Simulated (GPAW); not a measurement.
Entries from a set of simulations; values are calculated unless marked as measured.

### Sr2GaSbO6 (I4/m): G0W0 with GPAW, start to end

Symmetry: I4/m, No. 87, tetragonal system. The conventional cell has a = 5.595 Å, b = 5.595 Å, c = 8.106 Å, α = 90.00°, β = 90.00°, γ = 90.00°. Sr has 12 O at 2.61 to 3.07 Å nearest. Nearest to Ga lie 6 O at 2.00 to 2.04 Å. Nearest to Sb lie 6 O at 2.01 Å. O has 1 Ga at 2.00 Å and 1 Sb at 2.01 Å and 4 Sr at 2.61 to 3.07 Å nearest. Nearest to O lie 1 Sb at 2.01 Å and 1 Ga at 2.04 Å and 4 Sr at 2.80 Å. Farther neighbours and most contacts between anions are not listed.

* method: DFT, LDA, plane waves, PAW (and 1 further level or step)
* program: GPAW 26.7.0
* settings of one run: cutoff 600 eV, GPAW PAW setups 1.2.1 data release, 4×4×4 k-mesh, nbands 436
* cost: 3 runs, 29 min in all on 4 MPI ranks of Intel Xeon Platinum 8488C (Sapphire Rapids), shared host (the runs of this entry)
* notes: The cell and positions are those that the Materials Project relaxed with its own functionals (PBE, PBE+U or r2SCAN), kept fixed. Limits: no spin-orbit coupling. Bands and cutoff are finite, so the gap is not at the basis limit. The miss can reach some tenths of an eV and take either sign; the mesh is an error of its own.
* LDA gap: 1.17 eV, indirect (only 3 meV under the direct gap)
* G0W0 gap on the mesh: 2.90 eV
* GW settings: 4×4×4 mesh, 198 bands, screening to 78 eV, Godby-Needs plasmon pole
* known limits: not at the basis limit; no spin-orbit coupling

G0W0 moves the gap on the mesh from 1.17 eV to 2.90 eV (+1.72 eV), with Z of 0.78 and 0.82 at the edges. Only 2 of the mesh's irreducible points were corrected, so a valley elsewhere could overtake.

[Runs of the session that timed out or met a known fault of the program may be left out.]

[Hosts, paths, dates, database ids (printed as entryN), source tags and the programs' standing remarks are cut or masked in the printed files.]
